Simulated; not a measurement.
# Al2O3 (R-3c): Al_i (8-fold void), q = +2, part 2 of 2

Aim: the structure, spin and electronic states of Al_i (8-fold void) in Al2O3 (R-3c) with charge +2. The model is a cell of 80 host atoms with 1 Al put in.

Plane-wave PAW DFT, PBEsol; relaxation and single points of a defect supercell at fixed charge in a uniform background.

So far: Starting point; Relaxing the atoms, PBEsol.

### 3. Single point on the relaxed structure

Level of this step: plane-wave PAW DFT, PBEsol; single point of a charged defect supercell on the structure relaxed with PBEsol.

Defect states can disperse in a cell of this size, so the energy is taken again at a 2×2×2 shifted mesh, on the relaxed structure. This run also reports how far each state near the gap is spread, and the spin density at the nuclei.

The sampling is now a 2×2×2 shifted mesh.

qp2_M1.point/input.yaml

```yaml
crystal:
  checkpoint: "../qp2_M1.relax.run"
  host: checkpoint
total_charge: 2
basis:
  ecutwfc: 420
  xc_grid: 2
hamiltonian:
  xc: pbesol
kpoints:
  mp_grid: { grid: [2, 2, 2], shift: [0.5, 0.5, 0.5] }
magnetization:
  spin_polarized: true
  initial_magnetization: 1
  spin_locking: { lock_magnetization: hard }
scf:
  occupations: { method: fermi_dirac, width: 0.01 }
  max_iter: 60
output:
  forces: true
  eigenvalues: true
  charged_corrections:
    epsilon: [3.3, 3.3, 3.26]
    static_epsilon: [9.72, 9.72, 11.81]
    defect_position: [0.494839, 0.495925, 0.009237]
  eigenstates: { localisation: true }
  populations: true
  efg: {}
checkpoint:
  read: "../qp2_M1.relax.run"
  write: "../qp2_M1.point.run"
  compress: false
  write_wavefunctions: false
  write_every: 100000
```

The run is started by

```
$ dft run input.yaml --threads 8 --pin off --max-ram 22609MiB --backend cpu --events-out ev --progress --plain --runs-dir out
```

Numbers of over 12 decimals in the logs are rounded to 6 here.

The log of the run:

```text
[...]
crystal.checkpoint: the structure is that of <dir>, a `relax` run, at its step 6: its result, under pbesol at a charge of 2 e; 81 atoms read, 0 with a starting moment; crystal.structure_sha256 for this input is
[...]
Crystal: 81 atoms, lattice volume = 684.980 Å³
Basis set: ecut = 420 eV, 13367 PW (Γ), exchange–correlation on 144×144×144 points (8 copies of the dense FFT grid, shifted against one another)
Bands: 274, of which v1, the nominal top of the filled ones, is band 193 counted from 1 (192 counted from 0)
Symmetry: 1 space group operations
[...]
k-points: 4 of 8 (time reversal used)
[...]
Starting moments: Σ|m| = 1 μB on 81 of 81 sites; this step starts from the density that it was given
[...]
SCF iter   8: F=-44371.628965 eV  HF=-44371.628965 eV  |F-HF|=5.68e-10  |Δ(HF+E_count)|=  8.00e-10  Δρ=2.42e-7 (↑2.42e-7 ↓2.18e-7)  dr2=1.10e-9  dr2_m=1.54e-11  M=1.000 μB ∫|m|=1.010 μB  ethr=1.93e-12  ⟨swp⟩=2.0  Hψ=3764  notcnv=0
SCF 1 converged in 8 iterations: F = -44371.628965 eV  dr2 = 1.10e-9
[...]
SCF converged after 8 iterations
Stability checked in part: among states of this total moment the steps that led to this state did not find it unstable. No probe was made; neither looks for a lower state of another moment (fixed_total_moment; see scf.lower_state_search)
Magnetization: 1.0000 μB (193.0000 up, 192.0000 down)
Absolute magnetization: 1.0104 μB (∫|ρ↑−ρ↓|, with the PAW one-centre terms)
[...]
Per-site moments (μB) at R_I (Å): [(0.00475066, 0.746695), (0.00381993, 0.755867), (0.00256134, 0.759764), [... 78 left out ...]
Free energy (F): -44371.628965 eV
[...]
Internal energy: -44371.628965 eV  (E = F + TS)
E sigma→0 (E₀):  -44371.628965 eV
Fermi energy:    14.363583 (↑ 15.034464, ↓ 10.822587) eV
[...]
--- Forces (eV/Å), atoms counted from 1 ---
  atom   1  Al     0.00479326     0.05083862     0.00586189
  atom   2  Al    -0.00708625     0.03858773    -0.01688785
  [... 7 atoms left out ...]
  atom  10  O     -0.05877439    -0.05366886    -0.01601658
  [... 1 atom left out ...]
  atom  12  Al     0.00049098    -0.00140972    -0.00811554
  [... 15 atoms left out ...]
  atom  28  O     -0.07221736     0.01960070     0.01905010
  [... 7 atoms left out ...]
  atom  36  O     -0.01520205     0.08053792    -0.01900337
  [... 10 atoms left out ...]
  atom  47  O      0.01782813    -0.07439446     0.01874848
  [... 11 atoms left out ...]
  atom  59  O      0.07252340    -0.02648558    -0.01844923
  [... 3 atoms left out ...]
  atom  63  Al    -0.00107455    -0.00258205     0.00888233
  [... 11 atoms left out ...]
  atom  75  O      0.05533004     0.05256304     0.01832425
  [... 5 atoms left out ...]
  atom  81  Al    -0.00236886    -0.00145788    -0.00559818
  max |Σ_I F_I| component: 1.69e-7 eV/Å
--- PAW observables at the nuclei: V_zz in 10²¹ V/m², potentials from the cell's mean, atoms counted from 1 ---
  atom   1  Al V_zz =    -1.119964   η = 0.7282   by run symmetry: allowed
            electrostatic potential = -1231.753520 V   contact ρ = 10037.629476 e/Å³   contact ρ_s (e/Å³): all electrons +0.610940, valence +0.620408
  [... 16 lines on atoms farther from the defect left out ...]
  atom  10  O  V_zz =    -3.219645   η = 0.6670   by run symmetry: allowed
[...]
atom  12  Al V_zz =    +0.023816   η = 0.0309   by run symmetry: allowed
[...]
atom  28  O  V_zz =    -3.221385   η = 0.6681   by run symmetry: allowed
[...]
atom  36  O  V_zz =    -3.216385   η = 0.6687   by run symmetry: allowed
[...]
atom  47  O  V_zz =    -3.221414   η = 0.6674   by run symmetry: allowed
[...]
atom  59  O  V_zz =    -3.217434   η = 0.6667   by run symmetry: allowed
[...]
atom  63  Al V_zz =    +0.024979   η = 0.1196   by run symmetry: allowed
[...]
atom  75  O  V_zz =    -3.220109   η = 0.6678   by run symmetry: allowed
[...]
atom  81  Al V_zz =    -0.295176   η = 0.0099   by run symmetry: allowed
[...]
F Makov-Payne    = n/a  (the rows are of the electrons' constant alone; dft place-levels tells what screens the charge)
[...]
--- Band table (eV; the first three rows and the last of 8) ---
[...]
[... further k-points left out ...]
--- Löwdin populations: 81 sites ---
  site symbol       q [e]    m [muB]
     0     Al      1.7275     0.0205
     1     Al      1.7199     0.0170
  [... 7 atoms left out ...]
     9      O      6.7422     0.0155
  [... 1 atom left out ...]
    11     Al      1.7513     0.0226
  [... 15 atoms left out ...]
    27      O      6.7422     0.0156
  [... 7 atoms left out ...]
    35      O      6.7422     0.0155
  [... 10 atoms left out ...]
    46      O      6.7422     0.0156
  [... 11 atoms left out ...]
    58      O      6.7422     0.0155
  [... 3 atoms left out ...]
    62     Al      1.7514     0.0227
  [... 11 atoms left out ...]
    74      O      6.7422     0.0156
  [... 5 atoms left out ...]
    80     Al      1.7751     0.0149
  spilling = 0.008100 (of n_electrons = 385.000000)
```

Wall time 86 s (8 threads of Arm Neoverse V2, shared host); peak memory 6.5 GiB.

The column dr2 measures how far the density is from self-consistency, as an energy; F and HF (Harris–Foulkes) agree once it is small.

Under PBEsol at a 2×2×2 shifted mesh the largest force component on this structure is 0.08 eV/Å.

From eigenstates.tsv, first k-point; energies on the run's zero. The participation number counts the atoms that a state is spread over, of 81; bands count from 0.

```csv
spin,band,energy (eV),occupation,participation,largest share on,share
down,186,7.495,1.00,32.1,O29,0.08
down,187,7.496,1.00,32.0,O5,0.08
down,188,7.555,1.00,25.7,O49,0.11
down,189,7.556,1.00,25.6,O55,0.10
down,190,7.692,1.00,39.3,O49,0.05
down,191,7.692,1.00,39.2,O55,0.05
down,192,13.945,0.00,78.1,O28,0.02
down,193,15.408,0.00,77.4,O28,0.02
down,194,16.153,0.00,50.1,Al63,0.04
down,195,16.564,0.00,63.9,Al12,0.03
down,196,16.619,0.00,50.2,O47,0.04
up,187,7.483,1.00,32.1,O5,0.08
up,188,7.543,1.00,25.5,O49,0.11
up,189,7.543,1.00,25.4,O55,0.10
up,190,7.679,1.00,39.0,O49,0.05
up,191,7.679,1.00,38.9,O55,0.05
up,192,13.896,1.00,77.8,O28,0.02
up,193,15.357,0.00,76.9,O28,0.02
up,194,16.089,0.00,50.0,Al63,0.05
up,195,16.519,0.00,64.0,Al12,0.03
up,196,16.571,0.00,49.7,O47,0.04
up,197,16.572,0.00,49.8,O59,0.04
```

Löwdin populations of the atoms near the centre, and their excess over far atoms of the same element, which can also hold differences between inequivalent host sites (the log counts sites from 0):

```csv
atom,distance from the centre (Å),electrons,excess
Al81,0.08,1.775,0.052
O47,1.81,6.742,-0.032
O10,1.82,6.742,-0.032
O28,1.87,6.742,-0.032
O59,1.88,6.742,-0.032
O75,1.93,6.742,-0.032
O36,1.93,6.742,-0.032
Al63,2.32,1.751,0.028
```

The atoms' spheres hold 0.46 of the 1 μB, none over 0.02 μB.

Isotropic hyperfine couplings from the contact spin densities (Fermi contact term with core polarisation, no dipolar part), the largest:

```csv
atom,isotope,distance from the centre (Å),contact spin density (e/Å³),A (MHz)
Al81,27Al,0.08,0.787,136.0
Al63,27Al,2.32,0.743,128.4
Al12,27Al,2.33,0.739,127.6
O47,17O,1.81,1.19,-106.7
O75,17O,1.93,1.19,-106.7
O28,17O,1.87,1.19,-106.7
O36,17O,1.93,1.18,-106.4
O59,17O,1.88,1.18,-106.4
O10,17O,1.82,1.18,-106.3
Al74,27Al,2.93,0.613,105.8
```

From the caveats of place-levels on the PBEsol run of this state at a 2×2×2 shifted mesh, each cut to its opening words:

- charge +2 (1 μB): it parts from the run at its places by a charge that spreads by about 3.1 Å along one vector (1.4 Å or more is wide), by its potential at epsilon [3.3, 3.3, [...]
- charge +2 (1 μB): its displacements don't fall off away from the defect: farther atoms stand 0.03 Å off the host's places
- charge +2 (1 μB): its moments are held at its close (magnetization.spin_locking), by a field of 0.418 eV a Bohr magneton, and its energy and levels are of the state that this [...]

### 4. Summary of results

| Property | Result |
| --- | --- |
| charge | +2 |
| total moment | 1.00 μB, locked in the input |
| energy gained in the first finished relaxation of this state as set up | 7.91 eV, from the start as set up |
| largest displacement from the places given at the start | 0.40 Å |
| neighbours of Al81 | O 1.87, O 1.87, O 1.87, O 1.87, O 1.87, O 1.87 Å |
| states at the filling edge | highest filled above lowest empty |

**Reading.** At charge +2 the cell relaxes by 7.91 eV from its start (a figure that depends in part on that start) in its first finished relaxation; after the last one (PBEsol) atoms stand up to 0.40 Å from the places given at the start. place-levels (PBEsol) holds charge +2 at 1 μB, and puts (+3/+2) at 5.86 eV (no change of the lowest state) and (+2/+1) at 6.04 eV (with band filling) (no change of the lowest state) above the valence top, with a gap of 6.03 eV. The energy fell by 7.910 eV from the randomly displaced start; against the sites as typed, Al63 ends farthest off, by 0.40 Å, once the mean shift is taken out. Against a neutral run at the same places, place-levels reads the difference in charge as wide (3.11 Å where it is widest against the cell, wide from 1.36 Å); the carrier so read can be that of either run. Under PBEsol at a 2×2×2 shifted mesh, the highest filled level lies above the lowest empty one, over k-points or spin channels, under a smearing of 0.01 eV. Under PBEsol the spin or a carrier reads as spread out; as far as it is, those hyperfine couplings shrink as the cell grows and aren't those of a centre alone. Keep in mind: PBEsol makes the gap too small and tends to spread out bound carriers.

[Logs are printed without paths, hosts, clocks, repeated set-up lines and the standing remarks that a program may print on its own settings, such as how far it seeks lower states.]

[Hosts, paths, dates, database ids (printed as entryN), source tags and the programs' standing remarks are cut or masked in the printed files.]

[A defect's name tells the site on which it was built; relaxed atoms can leave that site.]

[For some hosts the program warned that the k-mesh of the response run may be too coarse for force constants and the static dielectric constant; such warnings are not shown here.]
